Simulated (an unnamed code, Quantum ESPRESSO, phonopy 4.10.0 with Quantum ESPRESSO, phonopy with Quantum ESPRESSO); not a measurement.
# YTl (Pm-3m): what a setting does to phonons from forces, part 2 of 2

Wanted: convergence of finite-displacement phonons of YTl (Pm-3m).

Quantum ESPRESSO 7.5; DFT LDA, plane waves, GBRV ultrasoft pseudopotentials (first level; the others are named where they enter).

So far, highest optical zone-centre mode (no LO-TO term) (cm⁻¹): step 5 (from forces to phonons, k mesh 16×16×16) 106; step 7 (k-mesh 4×4×4) 111.

## Step 10: From forces to phonons, k mesh 6×6×6

Input file phonons.py:

```python
import numpy as np
import phonopy

ph = phonopy.load('phonopy_disp.yaml', produce_fc=False, is_nac=False)
f = np.load('forces.npy')
ph.forces = f - f.mean(axis=1, keepdims=True)
ph.produce_force_constants()
ph.symmetrize_force_constants()
ph.run_qpoints([[0, 0, 0]])
print('THz', np.round(ph.qpoints.frequencies[0], 3))
ph.set_irreps([0, 0, 0], degeneracy_tolerance=0.05)
ph.show_irreps()
```

On the command line:

```console
$ python phonons.py
```

Output:

```text
THz [0.    0.    0.    3.131 3.131 3.131]

-------------------------------
  Irreducible representations
-------------------------------
q-point: [0. 0. 0.]
Point group: m-3m
Point group at q-point: m-3m

Original rotation matrices:

     1         2         3         4         5         6
 --------  --------  --------  --------  --------  --------
  1  0  0  -1  0  0   0 -1  0   0  1  0  -1  0  0   1  0  0
  0  1  0   0 -1  0   1  0  0  -1  0  0   0 -1  0   0  1  0
  0  0  1   0  0 -1   0  0  1   0  0 -1   0  0  1   0  0 -1

     7         8         9        10        11        12
 --------  --------  --------  --------  --------  --------
[...]
13        14        15        16        17        18
 --------  --------  --------  --------  --------  --------
[...]
37        38        39        40        41        42
[...]
43        44        45        46        47        48
[...]
Transformation matrix:

 1.000  0.000  0.000
 0.000  1.000  0.000
 0.000  0.000  1.000

Rotation matrices after transformation matrix:

[...]
C4        S4       C4^2       sgh       C2        sgd
[...]
C4^2       sgh       C2        sgd       C3        S6
[...]
C2        sgd       C3        S6        C4        S4
[...]
C3        S6        C2        sgd       C3        S6
[...]
C4        S4        C3        S6        C4        S4
[...]
C3        S6        C2        sgd       C3        S6
 --------  --------  --------  --------  --------  --------
[...]
C2        sgd       C3        S6        C4        S4
 --------  --------  --------  --------  --------  --------
[...]
0  0 -1   0  0  1   0  0 -1   0  0  1   0  0 -1   0  0  1
  0 -1  0   0  1  0  -1  0  0   1  0  0   0  1  0   0 -1  0

Character table:

  1 (  -0.000): T1u
    ( 3,   0.0) ( 3, 180.0) ( 1,   0.0) ( 1, 180.0) ( 1, 180.0) ( 1,   0.0)
    ( 1,   0.0) ( 1, 180.0) ( 1, 180.0) ( 1,   0.0) ( 1, 180.0) ( 1,   0.0)
    ( 1, 180.0) ( 1,   0.0) ( 1, 180.0) ( 1,   0.0) ( 0,   0.0) ( 0,   0.0)
[...]
4 (   3.131): T1u
[...]
( 0,   0.0) ( 0,   0.0) ( 1, 180.0) ( 1,   0.0) ( 0,   0.0) ( 0,   0.0)
    ( 1, 180.0) ( 1,   0.0) ( 0,   0.0) ( 0,   0.0) ( 1,   0.0) ( 1, 180.0)
```

The highest optical mode goes from 106.3 cm⁻¹ in the first run to 104.5 cm⁻¹ in the same cell.

## Step 11: Side by side: Quantum ESPRESSO LDA GBRV ultrasoft 40 (own cell), k 16x16x16 and Quantum ESPRESSO LDA GBRV ultrasoft 40, k 6x6x6

Modes are paired by rank here, not by symmetry.

Numbers from this step:

```
root-mean-square difference : 1.87 cm⁻¹
largest difference          : 1.87 cm⁻¹
```

Mode numbers are those of the first run; the acoustic modes at Γ are left out. Frequencies side by side, by row:

```csv
q (reciprocal lattice),mode,"Quantum ESPRESSO LDA GBRV ultrasoft 40 (own cell), k 16x16x16 (cm⁻¹)","Quantum ESPRESSO LDA GBRV ultrasoft 40, k 6x6x6 (cm⁻¹)"
0 0 0,4,106.3,104.5
0 0 0,5,106.3,104.5
0 0 0,6,106.3,104.5
```

The largest difference on the solved modes is 1.87 cm⁻¹, 1.8 % of the first level's highest frequency.

## Step 12: Forces on displaced atoms, k mesh 9×9×9

Input file forces.py:

```python
import os
import numpy as np
from ase.io import read, write
from ase.calculators.espresso import Espresso, EspressoProfile
from glob import glob

def calculator(label):
    return Espresso(profile=EspressoProfile(command='mpirun -n 2 pw.x -nk 2', pseudo_dir=os.path.abspath('pseudo')), directory=label,
                    pseudopotentials={'Y': 'Y.upf', 'Tl': 'Tl.upf'}, kpts=(9, 9, 9),
                    input_data=dict(ecutwfc=40.0, ecutrho=240.0, occupations='smearing', smearing='fd', degauss=0.00735, conv_thr=1e-10,
                                    mixing_beta=0.7, electron_maxstep=200, tprnfor=True, tstress=False))

forces = []
for name in sorted(glob('POSCAR-*')):
    atoms = read(name, format='vasp')
    atoms.calc = calculator(name.replace('POSCAR', 'disp'))
    forces.append(atoms.get_forces())
    print(name, 'energy', round(atoms.get_potential_energy(), 6), 'eV  largest force', round(float(abs(forces[-1]).max()), 5), 'eV/A', flush=True)
np.save('forces.npy', np.array(forces))
```

Input file POSCAR:

```
Y  Tl
 1.0000000000000000
     3.6895325999999988    0.0000000000000000    0.0000000000000000
     0.0000000000000000    3.6895325999999988    0.0000000000000000
     0.0000000000000000    0.0000000000000000    3.6895325999999988
 Y   Tl 
   1   1
Direct
  0.4999999999999999  0.4999999999999999  0.4999999999999999
  0.0000000000000000  0.0000000000000000  0.0000000000000000
```

Input file displace.py:

```python
import phonopy
from phonopy.interface.calculator import read_crystal_structure, write_supercells_with_displacements

cell, info = read_crystal_structure('POSCAR', interface_mode='vasp')
ph = phonopy.Phonopy(cell, supercell_matrix=[1, 1, 1], primitive_matrix='P')
ph.generate_displacements(distance=0.02)
write_supercells_with_displacements('vasp', ph.supercell, ph.supercells_with_displacements)
ph.save('phonopy_disp.yaml')
print(len(ph.supercells_with_displacements), 'displaced supercells of', len(ph.supercell), 'atoms')
```

On the command line:

```console
$ python displace.py
$ python forces.py
```

Output:

```text
POSCAR-001 energy -3234.911706 eV  largest force 0.05178 eV/A
POSCAR-002 energy -3234.911766 eV  largest force 0.05171 eV/A
```

The largest force component is 0.052 eV/Å.

## Step 13: From forces to phonons, k mesh 9×9×9

phonons.py is that of step 10.

On the command line:

```console
$ python phonons.py
```

Output:

```text
THz [0.    0.    0.    3.195 3.195 3.195]

-------------------------------
  Irreducible representations
-------------------------------
q-point: [0. 0. 0.]
Point group: m-3m
Point group at q-point: m-3m

Original rotation matrices:

     1         2         3         4         5         6
 --------  --------  --------  --------  --------  --------
  1  0  0  -1  0  0   0 -1  0   0  1  0  -1  0  0   1  0  0
  0  1  0   0 -1  0   1  0  0  -1  0  0   0 -1  0   0  1  0
  0  0  1   0  0 -1   0  0  1   0  0 -1   0  0  1   0  0 -1

     7         8         9        10        11        12
 --------  --------  --------  --------  --------  --------
[...]
13        14        15        16        17        18
 --------  --------  --------  --------  --------  --------
[...]
37        38        39        40        41        42
[...]
43        44        45        46        47        48
[...]
Transformation matrix:

 1.000  0.000  0.000
 0.000  1.000  0.000
 0.000  0.000  1.000

Rotation matrices after transformation matrix:

[...]
C4        S4       C4^2       sgh       C2        sgd
[...]
C4^2       sgh       C2        sgd       C3        S6
[...]
C2        sgd       C3        S6        C4        S4
[...]
C3        S6        C2        sgd       C3        S6
[...]
C4        S4        C3        S6        C4        S4
[...]
C3        S6        C2        sgd       C3        S6
 --------  --------  --------  --------  --------  --------
[...]
C2        sgd       C3        S6        C4        S4
 --------  --------  --------  --------  --------  --------
[...]
0  0 -1   0  0  1   0  0 -1   0  0  1   0  0 -1   0  0  1
  0 -1  0   0  1  0  -1  0  0   1  0  0   0  1  0   0 -1  0

Character table:

  1 (  -0.000): T1u
    ( 3,   0.0) ( 3, 180.0) ( 1,   0.0) ( 1, 180.0) ( 1, 180.0) ( 1,   0.0)
    ( 1,   0.0) ( 1, 180.0) ( 1, 180.0) ( 1,   0.0) ( 1, 180.0) ( 1,   0.0)
    ( 1, 180.0) ( 1,   0.0) ( 1, 180.0) ( 1,   0.0) ( 0,   0.0) ( 0,   0.0)
[...]
4 (   3.195): T1u
[...]
( 0,   0.0) ( 0,   0.0) ( 1, 180.0) ( 1,   0.0) ( 0,   0.0) ( 0,   0.0)
    ( 1, 180.0) ( 1,   0.0) ( 0,   0.0) ( 0,   0.0) ( 1,   0.0) ( 1, 180.0)
```

The highest optical mode goes from 106.3 cm⁻¹ in the first run to 106.6 cm⁻¹ in the same cell.

## Step 14: Side by side: Quantum ESPRESSO LDA GBRV ultrasoft 40 (own cell), k 16x16x16 and Quantum ESPRESSO LDA GBRV ultrasoft 40, k 9x9x9

Modes are paired by rank here, not by symmetry.

Worked out from the results:

```
root-mean-square difference : 0.25 cm⁻¹
largest difference          : 0.25 cm⁻¹
```

Mode numbers are those of the first run; the acoustic modes at Γ are left out. Frequencies side by side, by row:

```csv
q (reciprocal lattice),mode,"Quantum ESPRESSO LDA GBRV ultrasoft 40 (own cell), k 16x16x16 (cm⁻¹)","Quantum ESPRESSO LDA GBRV ultrasoft 40, k 9x9x9 (cm⁻¹)"
0 0 0,4,106.3,106.6
0 0 0,5,106.3,106.6
0 0 0,6,106.3,106.6
```

The largest difference on the solved modes is 0.25 cm⁻¹, 0.24 % of the first level's highest frequency.

## Step 15: Forces on displaced atoms, k mesh 12×12×12

Changes to forces.py since step 12:

```diff
@@ -8,3 +8,3 @@
     return Espresso(profile=EspressoProfile(command='mpirun -n 2 pw.x -nk 2', pseudo_dir=os.path.abspath('pseudo')), directory=label,
-                    pseudopotentials={'Y': 'Y.upf', 'Tl': 'Tl.upf'}, kpts=(9, 9, 9),
+                    pseudopotentials={'Y': 'Y.upf', 'Tl': 'Tl.upf'}, kpts=(12, 12, 12),
                     input_data=dict(ecutwfc=40.0, ecutrho=240.0, occupations='smearing', smearing='fd', degauss=0.00735, conv_thr=1e-10,
```

POSCAR is that of step 12.

displace.py is that of step 12.

On the command line:

```console
$ python displace.py
$ python forces.py
```

Output:

```text
POSCAR-001 energy -3234.908239 eV  largest force 0.05136 eV/A
POSCAR-002 energy -3234.908299 eV  largest force 0.05133 eV/A
```

The largest force component is 0.051 eV/Å.

## Step 16: From forces to phonons, k mesh 12×12×12

phonons.py is that of step 13.

On the command line:

```console
$ python phonons.py
```

Output:

```text
THz [-0.    -0.     0.     3.182  3.182  3.182]

-------------------------------
  Irreducible representations
-------------------------------
q-point: [0. 0. 0.]
Point group: m-3m
Point group at q-point: m-3m

Original rotation matrices:

     1         2         3         4         5         6
 --------  --------  --------  --------  --------  --------
  1  0  0  -1  0  0   0 -1  0   0  1  0  -1  0  0   1  0  0
  0  1  0   0 -1  0   1  0  0  -1  0  0   0 -1  0   0  1  0
  0  0  1   0  0 -1   0  0  1   0  0 -1   0  0  1   0  0 -1

     7         8         9        10        11        12
 --------  --------  --------  --------  --------  --------
[...]
13        14        15        16        17        18
 --------  --------  --------  --------  --------  --------
[...]
37        38        39        40        41        42
[...]
43        44        45        46        47        48
[...]
Transformation matrix:

 1.000  0.000  0.000
 0.000  1.000  0.000
 0.000  0.000  1.000

[...]
C4        S4       C4^2       sgh       C2        sgd
[...]
C4^2       sgh       C2        sgd       C3        S6
[...]
C2        sgd       C3        S6        C4        S4
[...]
C3        S6        C2        sgd       C3        S6
[...]
C4        S4        C3        S6        C4        S4
[...]
C3        S6        C2        sgd       C3        S6
 --------  --------  --------  --------  --------  --------
[...]
C2        sgd       C3        S6        C4        S4
 --------  --------  --------  --------  --------  --------
[...]
0  0 -1   0  0  1   0  0 -1   0  0  1   0  0 -1   0  0  1
  0 -1  0   0  1  0  -1  0  0   1  0  0   0  1  0   0 -1  0

Character table:

  1 (  -0.000): T1u
    ( 3,   0.0) ( 3, 180.0) ( 1,   0.0) ( 1, 180.0) ( 1, 180.0) ( 1,   0.0)
    ( 1,   0.0) ( 1, 180.0) ( 1, 180.0) ( 1,   0.0) ( 1, 180.0) ( 1,   0.0)
    ( 1, 180.0) ( 1,   0.0) ( 1, 180.0) ( 1,   0.0) ( 0,   0.0) ( 0,   0.0)
[...]
4 (   3.182): T1u
[...]
( 0,   0.0) ( 0,   0.0) ( 1, 180.0) ( 1,   0.0) ( 0,   0.0) ( 0,   0.0)
    ( 1, 180.0) ( 1,   0.0) ( 0,   0.0) ( 0,   0.0) ( 1,   0.0) ( 1, 180.0)
```

The highest optical mode goes from 106.3 cm⁻¹ in the first run to 106.2 cm⁻¹ in the same cell.

## Step 17: Side by side: Quantum ESPRESSO LDA GBRV ultrasoft 40 (own cell), k 16x16x16 and Quantum ESPRESSO LDA GBRV ultrasoft 40, k 12x12x12

Modes are paired by rank here, not by symmetry.

Worked out from the results:

| Property | Result |
| --- | --- |
| root-mean-square difference | 0.17 cm⁻¹ |
| largest difference | 0.17 cm⁻¹ |

Mode numbers are those of the first run; the acoustic modes at Γ are left out. Frequencies side by side, by row:

```csv
q (reciprocal lattice),mode,"Quantum ESPRESSO LDA GBRV ultrasoft 40 (own cell), k 16x16x16 (cm⁻¹)","Quantum ESPRESSO LDA GBRV ultrasoft 40, k 12x12x12 (cm⁻¹)"
0 0 0,4,106.3,106.2
0 0 0,5,106.3,106.2
0 0 0,6,106.3,106.2
```

The largest difference on the solved modes is 0.17 cm⁻¹, 0.16 % of the first level's highest frequency.

## Step 18: All levels side by side

Results are set side by side.

Optical modes at the zone centre, no LO-TO term. Levels:

```csv
level,volume (Å³/atom),highest (cm⁻¹),median (cm⁻¹),lowest optical (cm⁻¹),imaginary modes
"Quantum ESPRESSO LDA GBRV ultrasoft 40 (own cell), k 16x16x16",25.11,106.3,106.3,106.3,0
"Quantum ESPRESSO LDA GBRV ultrasoft 40, k 4x4x4",25.11,111.3,111.3,111.3,0
"Quantum ESPRESSO LDA GBRV ultrasoft 40, k 6x6x6",25.11,104.5,104.5,104.5,0
"Quantum ESPRESSO LDA GBRV ultrasoft 40, k 9x9x9",25.11,106.6,106.6,106.6,0
"Quantum ESPRESSO LDA GBRV ultrasoft 40, k 12x12x12",25.11,106.2,106.2,106.2,0
```

The highest mode spans 104.5 to 111.3 cm⁻¹ over the rows.

## Step 19: Summary of results

| Item | Value |
| --- | --- |
| space group after relaxation | Pm-3m |
| highest and lowest optical mode, Quantum ESPRESSO LDA GBRV ultrasoft 40 (own cell), k 16x16x16 | 106 and 106 cm⁻¹ |
| highest and lowest optical mode, Quantum ESPRESSO LDA GBRV ultrasoft 40, k 4x4x4 | 111 and 111 cm⁻¹ |
| highest and lowest optical mode, Quantum ESPRESSO LDA GBRV ultrasoft 40, k 6x6x6 | 104 and 104 cm⁻¹ |
| highest and lowest optical mode, Quantum ESPRESSO LDA GBRV ultrasoft 40, k 9x9x9 | 107 and 107 cm⁻¹ |
| highest and lowest optical mode, Quantum ESPRESSO LDA GBRV ultrasoft 40, k 12x12x12 | 106 and 106 cm⁻¹ |
| highest optical zone-centre mode (no LO-TO term) (first level) | 106.3 cm⁻¹ |

What this shows: Of the settings tried, k 9x9x9 and k 12x12x12 hold all modes within 1 cm⁻¹ of the first run, whose highest mode lies at 106 cm⁻¹. With Quantum ESPRESSO LDA the optical modes of YTl at the zone centre lie at 106 cm⁻¹, so it is stable at Γ. No row of the table has an imaginary mode at the zone centre; other wavevectors were not solved. Against the first run, k 12x12x12 comes nearest (0.2 cm⁻¹ at most) and k 4x4x4 is farthest (5.0 cm⁻¹). The first run is the reference of this series, not a converged limit; all members share its relaxed cell. These are harmonic frequencies at zero temperature: anharmonic shifts and linewidths and thermal expansion are left out. Spin-orbit coupling is left out, which can matter for the heavy elements here. In a metal the frequencies hang on the k mesh and the smearing, most of all near Kohn anomalies. The unnamed code's run uses PAW files made for PBE under another functional.

[Host names and launcher messages were left out of these logs when they were recorded.]

[Logs are printed without paths, hosts, clocks, repeated set-up lines and the standing remarks that a program may print on its own settings, such as how far it seeks lower states.]

[Hosts, paths, dates, database ids (printed as entryN), source tags and the programs' standing remarks are cut or masked in the printed files.]
